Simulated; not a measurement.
# TaN (Fm-3m): energy less the reference against strain, fitted and tested on a withheld row

System: TaN (Fm-3m), 1 N and 1 Ta in the cell. From the study “TaN (Fm-3m) under uniaxial strain along [001]”.

Method: DFT PBEsol, scalar-relativistic, plane waves, PAW; PAW set soft_1. Settings shared by all rows: cutoff 420 eV, 16×16×16 k-mesh. Spin-orbit coupling is left out, which can matter for the heavy elements here. The PAW files were made for PBE; the program adapts parts of them to the functional of the run, but their partial waves stay those of PBE, an approximation that was not tested in this session. Only the zone centre was solved, so an instability at another wavevector cannot show here.

Stress is positive in compression; energies are extrapolated to zero smearing, and E0 is that at rest; the edges not held and the atoms are relaxed in each cell; all runs use 16×16×16 k points and Methfessel-Paxton smearing of 0.2 eV.

Computed values, one withheld:

| strain (%) | energy less the reference (meV/atom) |
| --- | --- |
| -4 | 43.86 |
| -3 | 22.98 |
| -2 | 9.45 |
| -1 | 2.21 |
| 0 | 0.00 |
| 1 | 2.09 |
| 2 | 8.15 |
| 3 | ? |
| 4 | 29.43 |

What energy less the reference should the row at strain = 3 % hold? Fit a suitable law to the other rows.

**Law.** Counted from rest, the energy starts with the square of the strain, and a cubic term holds the first anharmonic part. In symbols, E = c2 x² + c3 x³, x in %, with energy less the reference in meV/atom.

**Fit.** Least squares on 7 rows gives c2 = 2.2764 and c3 = -0.11063.

```
strain (%)  computed     fit  computed − fit
        -4     43.86  43.503           0.357
        -3     22.98  23.475          -0.495
        -2      9.45   9.991          -0.541
        -1      2.21   2.387          -0.177
         1      2.09   2.166          -0.076
         2      8.15   8.221          -0.071
         4     29.43  29.342           0.088
```

The cubic term is negative, so stretching costs less than compression of the same size.

**Prediction.** At strain = 3 % the law predicts 17.501 meV/atom. The computed value is 17.54 meV/atom, 0.039 above the prediction. The row lies between fitted rows, so this is an interpolation. The miss is smaller than the rms residual of the fit, 0.319.

Measured cost of this study's runs, whether or not they are used above (PBEsol, TaN, 2 atoms, k-mesh 16×16×16, cutoff 420 eV), all on 4 threads of Arm Neoverse V2, shared host:

| run | runs | wall time |
| --- | --- | --- |
| cell relaxation | 10 | 1.8 to 8.4 s each |
| DFPT phonons | 9 | 7.6 to 19 s each |

[Logs are printed without paths, hosts, clocks, repeated set-up lines and the standing remarks that a program may print on its own settings, such as how far it seeks lower states.]

[Hosts, paths, dates, database ids (printed as entryN), source tags and the programs' standing remarks are cut or masked in the printed files.]
